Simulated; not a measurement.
# LuVO4 (I4_1/amd): V_O-H, q = +2

How does the lattice of LuVO4 (I4_1/amd) respond to V_O-H at charge +2, and which states lie at the filling edge? The model is a cell of 24 host atoms with 1 O taken out and 1 H put in.

Calculated with an electronic-structure code; plane-wave PAW DFT, r2SCAN; relaxation and single points of a defect supercell at fixed charge in a uniform background.

## Step 1: The structure

The cell holds 24 atoms: 4 Lu, 4 V, 15 O and 1 H. Its edges and angles: a = 7.015 Å, b = 7.015 Å, c = 6.215 Å, α = 90.0°, β = 90.0°, γ = 90.0°. It derives from LuVO4 (space group I4_1/amd). Nearest the centre at fractional (0.813, 0.500, 0.575): H24 at 0.00 Å, V7 at 1.70 Å, Lu4 at 2.25 Å, Lu1 at 2.41 Å, O9 at 2.62 Å, O21 at 2.64 Å, O22 at 2.86 Å, O16 at 2.86 Å. The cell carries charge +2.

Screening for the image-charge correction: ε∞ = (4.18, 4.18, 5.02), ε0 = (10.08, 10.08, 17.57), computed on the host (DFPT, PBEsol, on the r2SCAN cell), and a cell off the functional's own equilibrium shifts the ionic part.

The cell's shortest repeat is 6.2 Å.

Spin is on, and the cell's moment is fixed at 1 μB.

## Step 2: Geometry, r2SCAN

Each atom starts 0.05 Å or so off its site in a random direction: a symmetric start keeps its symmetry, and would miss off-centre moves and Jahn–Teller distortions. Forces are taken at one point at (¼, ¼, ¼). The cell holds 2 electrons fewer than the neutral one, with a uniform background that keeps it neutral on the whole. The electron count is odd, so at least one spin is unpaired; this run locks the moment at 1 μB.

The input, qp2_M1.relax/input.yaml:

```yaml
crystal:
  lattice:
    - [7.01514577, 0.0, 0.0]
    - [0.0, 7.01514577, 0.0]
    - [0.0, 0.0, 6.21476137]
  atoms:
    - { symbol: Lu, position: [0.0, 0.5, 0.25] }
    - { symbol: Lu, position: [0.5, 0.0, 0.75] }
    - { symbol: Lu, position: [0.0, 0.0, 0.0] }
    - { symbol: Lu, position: [0.5, 0.5, 0.5] }
    - { symbol: V, position: [0.0, 0.0, 0.5] }
    - { symbol: V, position: [0.5, 0.5, 0.0] }
    - { symbol: V, position: [0.0, 0.5, 0.75] }
    - { symbol: V, position: [0.5, 0.0, 0.25] }
    - { symbol: O, position: [0.1868775, 0.5, 0.57466726] }
    - { symbol: O, position: [0.6868775, 0.0, 0.07466726] }
    - { symbol: O, position: [0.0, 0.8131225, 0.32466726] }
    - { symbol: O, position: [0.5, 0.3131225, 0.82466726] }
    - { symbol: O, position: [0.0, 0.1868775, 0.32466726] }
    - { symbol: O, position: [0.5, 0.6868775, 0.82466726] }
    - { symbol: O, position: [0.3131225, 0.0, 0.07466726] }
    - { symbol: O, position: [0.8131225, 0.5, 0.57466726] }
    - { symbol: O, position: [0.0, 0.6868775, 0.92533274] }
    - { symbol: O, position: [0.5, 0.1868775, 0.42533274] }
    - { symbol: O, position: [0.3131225, 0.5, 0.17533274] }
    - { symbol: O, position: [0.8131225, 0.0, 0.67533274] }
    - { symbol: O, position: [0.1868775, 0.0, 0.67533274] }
    - { symbol: O, position: [0.6868775, 0.5, 0.17533274] }
    - { symbol: O, position: [0.0, 0.3131225, 0.92533274] }
    - { symbol: O, position: [0.5, 0.8131225, 0.42533274] }
  supercell: [1, 1, 1]
  defects:
    - { vacancy: 15 }
    - { interstitial: { symbol: H, position: [0.813279, 0.5, 0.573993] } }
total_charge: 2
basis:
  ecutwfc: 500
  xc_grid: 2
hamiltonian:
  xc: r2scan
  pseudopotentials: { kind: paw, paw: { folder: soft_1 } }
kpoints:
  mp_grid: { grid: [1, 1, 1], shift: [0.25, 0.25, 0.25] }
magnetization:
  spin_polarized: true
  initial_magnetization: 1
  spin_locking: { lock_magnetization: hard }
scf:
  occupations: { method: fixed }
  max_iter: 100
output:
  forces: true
  charged_corrections:
    epsilon: [4.18, 4.18, 5.02]
    static_epsilon: [10.08, 10.08, 17.57]
    defect_position: [0.813122, 0.5, 0.574667]
relax:
  f_tol: 0.02
  max_steps: 80
  random_displacement: { amplitude: 0.05, seed: 409 }
checkpoint:
  write: "../qp2_M1.relax.run"
  compress: false
  write_wavefunctions: true
  write_every: 100000
```

Run with:

```
$ dft run input.yaml --threads 8 --pin off --max-ram 15073MiB --backend cpu --events-out ev --progress --plain --runs-dir out
```

Numbers of over 12 decimals in the logs are rounded to 6 here.

The program printed:

```text
[... repeated set-up lines and file paths are left out, and long positions are rounded to six places ...]
Warning: This run holds its total moment fixed (magnetization.spin_locking.lock_magnetization: hard) and mixes its density by anderson or broyden (scf.mixing.algorithm, typed or taken by auto). [...]
Engine: dft, aarch64-unknown-linux-gnu
Pseudopotentials: kind: paw
Pseudopotential: Lu, paw, valence charge 25, recommended cutoff 500 eV (meta_gga), soft_1/Lu.paw
Pseudopotential: V, paw, valence charge 13, recommended cutoff 500 eV (meta_gga), soft_1/V.paw
Pseudopotential: O, paw, valence charge 6, recommended cutoff 500 eV (meta_gga), soft_1/O.paw
Pseudopotential: H, paw, valence charge 1, recommended cutoff 500 eV (meta_gga), soft_1/H.paw
Functional definition: r2SCAN
  parameter k0 = 0.174
  parameter k1 = 0.065
  parameter a1 = 4.9479
  exchange = r2scan_x(k0 = k0, k1 = k1, a1 = a1)
  correlation = r2scan_c
Crystal: 24 atoms, lattice volume = 305.843 Å³
Basis set: ecut = 500 eV, 7771 PW (Γ), exchange–correlation on 108×108×96 points (8 copies of the dense FFT grid, shifted against one another)
Bands: 146, of which v1, the nominal top of the filled ones, is band 121 counted from 1 (120 counted from 0)
Symmetry: 1 space group operations
k-points: 1
Non-local potential: Lu, projectors of the file, l = 0: 3, l = 1: 2, l = 2: 2, l = 3: 3
Non-local potential: V, projectors of the file, l = 0: 3, l = 1: 2, l = 2: 3, l = 3: 1
Non-local potential: O, projectors of the file, l = 0: 2, l = 1: 2, l = 2: 1
Non-local potential: H, projectors of the file, l = 0: 2, l = 1: 1
PAW form: soft (Blöchl's): semilocal exchange-correlation on the pseudo side does not see the compensation charge
PAW frozen core: Lu, regenerated for the run's functional (the file was generated under x = pbe(κ = 0.804, μ = 0.219515), c = pbe(β = 0.066725))
PAW frozen core: V, regenerated for the run's functional (the file was generated under x = pbe(κ = 0.804, μ = 0.219515), c = pbe(β = 0.066725))
PAW frozen core: O, regenerated for the run's functional (the file was generated under x = pbe(κ = 0.804, μ = 0.219515), c = pbe(β = 0.066725))
PAW one-centre angular grid: Lu, 974 points (default); XC on 160 Gauss nodes
PAW one-centre angular grid: V, 590 points (default); XC on 160 Gauss nodes
PAW one-centre angular grid: O, 302 points (default); XC on 160 Gauss nodes
PAW one-centre angular grid: H, 302 points (default); XC on 160 Gauss nodes
Initial density: superposition of atomic densities (chi_scale 0.1, normalization cell, long waves kept (reshape's long-wave potential 0.14 eV rms))
Starting moments: Σ|m| = 1 μB on 24 of 24 sites
Initial wavefunctions: pseudopotential atomic-orbital guess
Functional: x = r2scan, c = r2scan; τ floored in thin density (d = 2e-4 eV/Å³)
SCF iter   1: F=—  HF=-79260.952405 eV  |F-HF|=—  |Δ(HF+E_count)|=         —  Δρ=6.48e-2 (↑6.03e-2 ↓6.48e-2)  dr2=5.74e1  dr2_τ=7.24e-1  dr2_m=1.81e-1  M=1.000 μB ∫|m|=1.083 μB  β_m=1.20  ethr=3.10e-3  ⟨swp⟩=5.0  Hψ=1147  notcnv=0  defer=44
preconditioner: auto → Resta (q_TF=auto, 2.622 Å⁻¹)  ε∞=6.0  [insulator: Δε(μ)=0.309 eV  Ē_g=12.596 eV  n_scr=84 (ndim 8)  ℏωp=28.2 eV  f_vac=0.004  ε∞_Penn≈6.0]
spin=Collinear: Resta preconditioning applied to the charge; magnetization (m = ρ↑ − ρ↓) channel mixes plain (no charge-response kernel on spin).
SCF iter   2: F=—  HF=-79248.893714 eV  |F-HF|=—  |Δ(HF+E_count)|=    1.21e1  Δρ=3.86e-2 (↑3.86e-2 ↓3.83e-2)  dr2=2.29e1  dr2_τ=1.50e-1  dr2_m=4.02e-3  M=1.000 μB ∫|m|=1.296 μB  β_m=1.20  ethr=3.10e-3  ⟨swp⟩=4.0  Hψ=580  notcnv=0  defer=46  κ⁻¹=1.0e0(r=1)
SCF iter   3: F=—  HF=-79242.597093 eV  |F-HF|=—  |Δ(HF+E_count)|=    6.30e0  Δρ=1.91e-2 (↑1.69e-2 ↓1.91e-2)  dr2=5.74e0  dr2_τ=3.69e-2  dr2_m=4.40e-2  M=1.000 μB ∫|m|=1.432 μB  β_m=1.20  ethr=3.10e-3  ⟨swp⟩=4.0  Hψ=509  notcnv=0  defer=46  κ⁻¹=1.2e-1(r=2)
SCF iter   4: F=—  HF=-79240.842657 eV  |F-HF|=—  |Δ(HF+E_count)|=    1.75e0  Δρ=9.13e-3 (↑9.13e-3 ↓8.47e-3)  dr2=1.29e0  dr2_τ=1.14e-2  dr2_m=5.70e-3  M=1.000 μB ∫|m|=1.483 μB  β_m=1.20  ethr=2.38e-3  ⟨swp⟩=2.0  Hψ=565  notcnv=0  defer=46  κ⁻¹=3.9e-2(r=3)
SCF iter   5: F=—  HF=-79241.049106 eV  |F-HF|=—  |Δ(HF+E_count)|=   2.06e-1  Δρ=1.09e-2 (↑7.60e-3 ↓1.09e-2)  dr2=6.93e-1  dr2_τ=1.34e-2  dr2_m=4.46e-2  M=1.000 μB ∫|m|=1.500 μB  β_m=1.20  ethr=5.37e-4  ⟨swp⟩=2.5  Hψ=563  notcnv=0  defer=46  κ⁻¹=7.6e-3(r=4)
SCF iter   6: F=—  HF=-79241.123985 eV  |F-HF|=—  |Δ(HF+E_count)|=   7.49e-2  Δρ=6.61e-3 (↑6.32e-3 ↓6.61e-3)  dr2=4.10e-1  dr2_τ=5.02e-3  dr2_m=1.18e-3  M=1.000 μB ∫|m|=1.491 μB  β_m=1.20  ethr=2.88e-4  ⟨swp⟩=2.0  Hψ=263  notcnv=0  defer=46  κ⁻¹=2.3e-3(r=5)
SCF iter   7: F=—  HF=-79241.306294 eV  |F-HF|=—  |Δ(HF+E_count)|=   1.82e-1  Δρ=6.25e-3 (↑4.04e-3 ↓6.25e-3)  dr2=2.23e-1  dr2_τ=4.37e-3  dr2_m=1.09e-2  M=1.000 μB ∫|m|=1.495 μB  β_m=1.20  ethr=1.70e-4  ⟨swp⟩=2.5  Hψ=492  notcnv=0  defer=47  κ⁻¹=3.3e-4(r=6)
SCF iter   8: F=—  HF=-79241.270257 eV  |F-HF|=—  |Δ(HF+E_count)|=   3.60e-2  Δρ=1.63e-3 (↑1.63e-3 ↓1.63e-3)  dr2=2.67e-2  dr2_τ=4.67e-4  dr2_m=1.05e-3  M=1.000 μB ∫|m|=1.485 μB  β_m=1.20  ethr=9.27e-5  ⟨swp⟩=2.5  Hψ=446  notcnv=0  defer=47  κ⁻¹=3.3e-4(r=7)
SCF iter   9: F=—  HF=-79241.258857 eV  |F-HF|=—  |Δ(HF+E_count)|=   1.14e-2  Δρ=1.13e-3 (↑8.61e-4 ↓1.13e-3)  dr2=8.74e-3  dr2_τ=2.48e-4  dr2_m=3.94e-4  M=1.000 μB ∫|m|=1.489 μB  β_m=1.20  ethr=1.11e-5  ⟨swp⟩=3.5  Hψ=504  notcnv=0  defer=47  κ⁻¹=3.0e-4(r=8)
SCF iter  10: F=—  HF=-79241.264711 eV  |F-HF|=—  |Δ(HF+E_count)|=   5.85e-3  Δρ=9.81e-4 (↑7.46e-4 ↓9.81e-4)  dr2=5.46e-3  dr2_τ=1.66e-4  dr2_m=1.62e-4  M=1.000 μB ∫|m|=1.488 μB  β_m=1.20  ethr=3.62e-6  ⟨swp⟩=2.0  Hψ=491  notcnv=0  defer=47  κ⁻¹=2.3e-4(r=8)
SCF iter  11: F=—  HF=-79241.271477 eV  |F-HF|=—  |Δ(HF+E_count)|=   6.77e-3  Δρ=5.24e-4 (↑4.71e-4 ↓5.24e-4)  dr2=1.50e-3  dr2_τ=4.46e-5  dr2_m=2.97e-5  M=1.000 μB ∫|m|=1.490 μB  β_m=1.20  ethr=2.26e-6  ⟨swp⟩=2.0  Hψ=491  notcnv=0  defer=47  κ⁻¹=1.0e-4(r=8)
SCF iter  12: F=—  HF=-79241.273795 eV  |F-HF|=—  |Δ(HF+E_count)|=   2.32e-3  Δρ=4.05e-4 (↑3.68e-4 ↓4.05e-4)  dr2=8.81e-4  dr2_τ=2.11e-5  dr2_m=6.65e-6  M=1.000 μB ∫|m|=1.490 μB  β_m=1.20  ethr=6.21e-7  ⟨swp⟩=2.0  Hψ=480  notcnv=0  defer=47  κ⁻¹=1.5e-4(r=8)
SCF iter  13: F=—  HF=-79241.275066 eV  |F-HF|=—  |Δ(HF+E_count)|=   1.27e-3  Δρ=2.55e-4 (↑2.04e-4 ↓2.55e-4)  dr2=3.17e-4  dr2_τ=6.46e-6  dr2_m=1.34e-5  M=1.000 μB ∫|m|=1.490 μB  β_m=1.20  ethr=3.66e-7  ⟨swp⟩=2.0  Hψ=480  notcnv=0  defer=47  κ⁻¹=9.7e-5(r=8)
[...]
SCF iter   4: F=—  HF=-79241.882424 eV  |F-HF|=—  |Δ(HF+E_count)|=   1.25e-8  Δρ=1.77e-6 (↑1.77e-6 ↓1.64e-6)  dr2=3.49e-8  dr2_τ=3.59e-10  dr2_m=9.57e-10  M=1.000 μB ∫|m|=1.498 μB  β_m=1.20  ethr=4.15e-11  ⟨swp⟩=4.0  Hψ=1015  notcnv=0  κ⁻¹=4.6e-2(r=3)
SCF iter   5: F=—  HF=-79241.882424 eV  |F-HF|=—  |Δ(HF+E_count)|=   6.58e-9  Δρ=1.51e-6 (↑1.09e-6 ↓1.51e-6)  dr2=9.02e-9  dr2_τ=2.77e-10  dr2_m=9.26e-10  M=1.000 μB ∫|m|=1.498 μB  β_m=1.20  ethr=1.45e-11  ⟨swp⟩=4.0  Hψ=1007  notcnv=0  κ⁻¹=2.3e-2(r=4)
SCF iter   6: F=-79241.882424 eV  HF=-79241.882424 eV  |F-HF|=1.04e-8  |Δ(HF+E_count)|=   3.59e-9  Δρ=1.06e-6 (↑1.06e-6 ↓1.06e-6)  dr2=4.90e-9  dr2_τ=1.22e-10  dr2_m=4.70e-12  M=1.000 μB ∫|m|=1.498 μB  ethr=3.74e-12  ⟨swp⟩=3.5  Hψ=741  notcnv=0
SCF 8 converged in 6 iterations: F = -79241.882424 eV  dr2 = 4.90e-9
relax step   8: F+E_penalty+E_count = -79241.88242403 eV  Δ(F+E_penalty+E_count) = -7.838e-8 eV  max|allowed force component| = 7.628e-3 eV/Å  Δτ_max = 0.0000 Å  (6 SCF iters, accepted)
NSCF: frozen V_eff on 1 k-points
the band table was solved once a step of the walk had ended and its energy, with any forces and stress, was formed, with the checks that follow a solve (1365 applications of the Hamiltonian). They found nothing against the state; [...]
iter 1 solved again at ethr=2.03e-12 eV; its pass at ethr=3.10e-3 eV (dr2=4.89e-9 eV) is discarded
SCF iter   1: F=—  HF=-79241.882424 eV  |F-HF|=—  |Δ(HF+E_count)|=         —  Δρ=1.06e-6 (↑1.06e-6 ↓1.06e-6)  dr2=4.90e-9  dr2_τ=1.22e-10  dr2_m=4.69e-12  M=1.000 μB ∫|m|=1.498 μB  β_m=1.20  ethr=2.03e-12  ⟨swp⟩=2.0  Hψ=952  notcnv=0
SCF iter   2: F=-79241.882424 eV  HF=-79241.882424 eV  |F-HF|=6.13e-9  |Δ(HF+E_count)|=   5.95e-9  Δρ=1.00e-6 (↑1.00e-6 ↓1.00e-6)  dr2=4.36e-9  dr2_τ=8.59e-11  dr2_m=1.62e-12  M=1.000 μB ∫|m|=1.498 μB  ethr=2.03e-12  ⟨swp⟩=4.0  Hψ=791  notcnv=0
SCF 9 converged in 2 iterations: F = -79241.882424 eV  dr2 = 4.36e-9
NSCF: frozen V_eff on 1 k-points
the band table was solved once a step of the walk had ended and its energy, with any forces and stress, was formed, with the checks that follow a solve (1053 applications of the Hamiltonian). They found nothing against the state; [...]
SCF converged after 2 iterations
Stability not checked: this state was not tested for a lower state beside it, because the mixer in use, unlike msr1, does not test its closes by its own steps (another_mixer; see scf.mixing.algorithm and scf.lower_state_search)
Magnetization: 1.0000 μB (121.0000 up, 120.0000 down)
Absolute magnetization: 1.5034 μB (∫|ρ↑−ρ↓|, with the PAW one-centre terms)
Spin contamination: 0.0095 ħ² per cell (⟨S²⟩ above its minimum at these occupations)
Per-site moments (μB) at R_I (Å): [(0.00643426, 0.912749), (0.006294, 0.927259), (0.00401093, 0.924771), [... 21 left out ...]
Free energy (F): -79241.882424 eV
Harris-Foulkes:  -79241.882424 eV  (|F-HF|=6.13e-9)
Internal energy: -79241.882424 eV  (E = F + TS)
E sigma→0 (E₀):  -79241.882424 eV
Fermi energy:    7.102729 (↑ 6.950621, ↓ 7.102729) eV
--- Per-component energies (eV) ---
  E_band       = -1543.433236
  E_kinetic    = 5377.616373
  E_local      = -40925.433704  (includes V_loc(G=0)·N_el)
  E_nonlocal   = 3766.471593
  E_hartree    = 16857.192378
  E_xc         = -2326.449793
  E_vxc        = -3319.731415  (∫ρ·V_xc dr)
  E_paw        = -36695.127943  (= ΣΔE_a)
  E_vpaw       = -366.230301  (= ΣTr[D̂ρ^β])
  E_aug_tail   = 0.006636  (compensation charges beyond the density's cutoff)
  E_vtau       = 209.483197  (kinetic-family band-sum trace: ∫τ·v_τ [+ j·A + Jᵃ·Aᵃ] dr)
  E_ewald      = -25297.308145
  E_core_change = 1.150182  (= ΣΔE_core)
  E_smearing   = -0.000000  (= −TS)
  E_closure    = -0.000000  (closes the sum)
  E_deformation_potential = 35.029967  (in the stress; not in F)
  Σ components = -79241.882424   (vs F -79241.882424, Δ=0.00e0)
--- Forces (eV/Å), atoms counted from 1 ---
  atom   1  Lu    -0.00133911    -0.00070547     0.00200888
  atom   2  Lu    -0.00066641     0.00030048     0.00056187
  atom   3  Lu    -0.00264267    -0.00032516     0.00282102
  atom   4  Lu     0.00026177    -0.00169940    -0.00307553
  atom   5  V      0.00539820    -0.00060529    -0.00463115
  atom   6  V     -0.00753800     0.00345926    -0.00140733
  atom   7  V      0.00729042     0.00298376    -0.00048067
  atom   8  V     -0.00077025    -0.00517861     0.00251148
  atom   9  O      0.00057442     0.00392047    -0.00050969
  atom  10  O     -0.00443425     0.00046589    -0.00047162
  atom  11  O     -0.00143413    -0.00329731    -0.00320317
  atom  12  O      0.00099508     0.00065998     0.00256127
  atom  13  O     -0.00016070     0.00253076     0.00232117
  atom  14  O      0.00046842    -0.00292025     0.00264393
  atom  15  O      0.00188213     0.00061464    -0.00126105
  atom  16  O     -0.00276803     0.00071974    -0.00161218
  atom  17  O     -0.00098321    -0.00057214     0.00128106
  atom  18  O      0.00171299    -0.00042514    -0.00641407
  atom  19  O      0.00332645     0.00090544     0.00012186
  atom  20  O     -0.00154781     0.00057211    -0.00131153
  atom  21  O      0.00609761    -0.00053286     0.00669816
  atom  22  O     -0.00010854    -0.00120071     0.00137368
  atom  23  O     -0.00142385     0.00208909    -0.00178422
  atom  24  H      0.00018318    -0.00166492     0.00167900
  max |Σ_I F_I| component: 2.37e-3 eV/Å
--- Charged-cell corrections in eV (Makov–Payne, q = +2.000 e, ε = [10.080, 10.080, 17.570]) ---
  F (periodic)     = -79241.882424  (uncorrected; the corrections below are reported, never added to it)
  E_corr1          = +0.944473  (monopole, q²α_M/2ε̄L, of the cell on which ε is isotropic)
  F Makov-Payne    = -79240.937951  (F + E_corr1; no measured alignment; for a localised charge, not one spread in a band: unchecked)
  no potential alignment in this run, which stands beside a crystal: run the host's input off dft write-host-input, and read the two finished runs by dft place-levels (neither reads a slab, a wire or a sheet, whose cell leaves a vacuum)
--- Band table (eV) ---
  k-point 0 ↑: bands = ["-59.0630", "-58.7803", "-58.7254", "-58.7225", [... 138 left out ...] "15.3754", "15.5309", "15.7865", "15.8461"]
  k-point 0 ↓: bands = ["-59.0680", "-58.8304", "-58.8283", "-58.8101", [... 138 left out ...] "15.3949", "15.5578", "15.8209", "15.8843"]
--- Relaxed structure (8 steps of the walk, 8 accepted, 0 SCFs on fresh bases) ---
  F+E_penalty+E_count = -79241.88242403 eV   max|allowed force component| = 7.628e-3 eV/Å
  atoms:
    - { symbol: Lu, position: [0.008881, 0.497732, 0.236001] }
    - { symbol: Lu, position: [0.498730, 6.466782088527961e-5, 0.753742] }
    - { symbol: Lu, position: [-0.001111, -0.002602, -0.001224] }
    - { symbol: Lu, position: [0.490550, 0.500612, 0.505015] }
    - { symbol: V, position: [-0.002422, -0.002149, 0.496697] }
    - { symbol: V, position: [0.513037, 0.499538, 0.007973] }
    - { symbol: V, position: [0.002717, 0.497945, 0.750388] }
    - { symbol: V, position: [0.496754, -0.000212, 0.253645] }
    - { symbol: O, position: [0.178758, 0.499373, 0.568394] }
    - { symbol: O, position: [0.686199, 0.001497, 0.081434] }
    - { symbol: O, position: [-0.003906, 0.809171, 0.321706] }
    - { symbol: O, position: [0.514120, 0.315955, 0.827824] }
    - { symbol: O, position: [-0.002133, 0.187565, 0.323218] }
    - { symbol: O, position: [0.515766, 0.685633, 0.831125] }
    - { symbol: O, position: [0.311269, 0.000637, 0.074807] }
    - { symbol: O, position: [-0.001350, 0.683333, 0.918033] }
    - { symbol: O, position: [0.496035, 0.187513, 0.430481] }
    - { symbol: O, position: [0.319226, 0.498687, 0.172391] }
    - { symbol: O, position: [0.810897, -0.003219, 0.672187] }
    - { symbol: O, position: [0.185092, -0.003341, 0.672252] }
    - { symbol: O, position: [0.692533, 0.498798, 0.200065] }
    - { symbol: O, position: [-0.001827, 0.312261, 0.917047] }
    - { symbol: O, position: [0.495561, 0.812216, 0.427750] }
    - { symbol: H, position: [0.817356, 0.499810, 0.581178] }
```

The job ended after 55 s (8 threads of Arm Neoverse V1, shared host; peak memory 1.1 GiB; 6.9 min of CPU time).

Step by step:

```csv
step,energy less that of the first step (eV),largest force component (eV/Å)
1,0.0000,3.1959
2,-0.4449,1.3062
3,-0.5454,0.5587
4,-0.6025,0.1504
5,-0.6061,0.0910
6,-0.6065,0.0532
7,-0.6073,0.0077
8,-0.6073,0.0076
```

The atoms that moved most (Å, from the sites as typed, ahead of the random displacement, the mean shift of all atoms taken out):

```csv
atom,dx,dy,dz,length
O21,0.034,-0.002,0.148,0.152
O14,0.105,-0.002,0.034,0.110
Lu1,0.056,-0.009,-0.093,0.109
O12,0.093,0.027,0.014,0.098
V6,0.085,0.004,0.044,0.096
Lu4,-0.072,0.011,0.025,0.077
O9,-0.063,0.002,-0.045,0.077
O22,-0.019,0.001,-0.057,0.060
```

Final coordinates:

```xyz
24
Lattice="7.0151 0.0000 0.0000 0.0000 7.0151 0.0000 0.0000 0.0000 6.2148" Properties=species:S:1:pos:R:3 pbc="T T T"
Lu    0.0623    3.4917    1.4667
Lu    3.4987    0.0005    4.6843
Lu   -0.0078   -0.0183   -0.0076
Lu    3.4413    3.5119    3.1385
V    -0.0170   -0.0151    3.0869
V     3.5990    3.5043    0.0495
V     0.0191    3.4932    4.6635
V     3.4848   -0.0015    1.5763
O     1.2540    3.5032    3.5324
O     4.8138    0.0105    0.5061
O    -0.0274    5.6764    1.9993
O     3.6066    2.2165    5.1447
O    -0.0150    1.3158    2.0087
O     3.6182    4.8098    5.1652
O     2.1836    0.0045    0.4649
O    -0.0095    4.7937    5.7054
O     3.4798    1.3154    2.6753
O     2.2394    3.4984    1.0714
O     5.6886   -0.0226    4.1775
O     1.2984   -0.0234    4.1779
O     4.8582    3.4991    1.2434
O    -0.0128    2.1906    5.6992
O     3.4764    5.6978    2.6584
H     5.7339    3.5062    3.6119
```

The largest force component ends at 0.0076 eV/Å, within the tolerance of 0.02 eV/Å. The energy fell by 0.61 eV, counted from the randomly displaced start.

The atoms nearest to the centre after the run:

```csv
atom,distance (Å)
H24,0.050
V7,1.721
Lu4,2.304
O21,2.477
Lu1,2.513
O9,2.565
O16,2.811
O22,2.819
```

Neighbours of the added atoms: H24: V7 1.67, Lu4 2.34, O21 2.53 Å.

[end of part 1 of 2]

[Logs are printed without paths, hosts, clocks, repeated set-up lines and the standing remarks that a program may print on its own settings, such as how far it seeks lower states.]

[Hosts, paths, dates, database ids (printed as entryN), source tags and the programs' standing remarks are cut or masked in the printed files.]

[A defect's name tells the site on which it was built; relaxed atoms can leave that site.]

[For some hosts the program warned that the k-mesh of the response run may be too coarse for force constants and the static dielectric constant; such warnings are not shown here.]
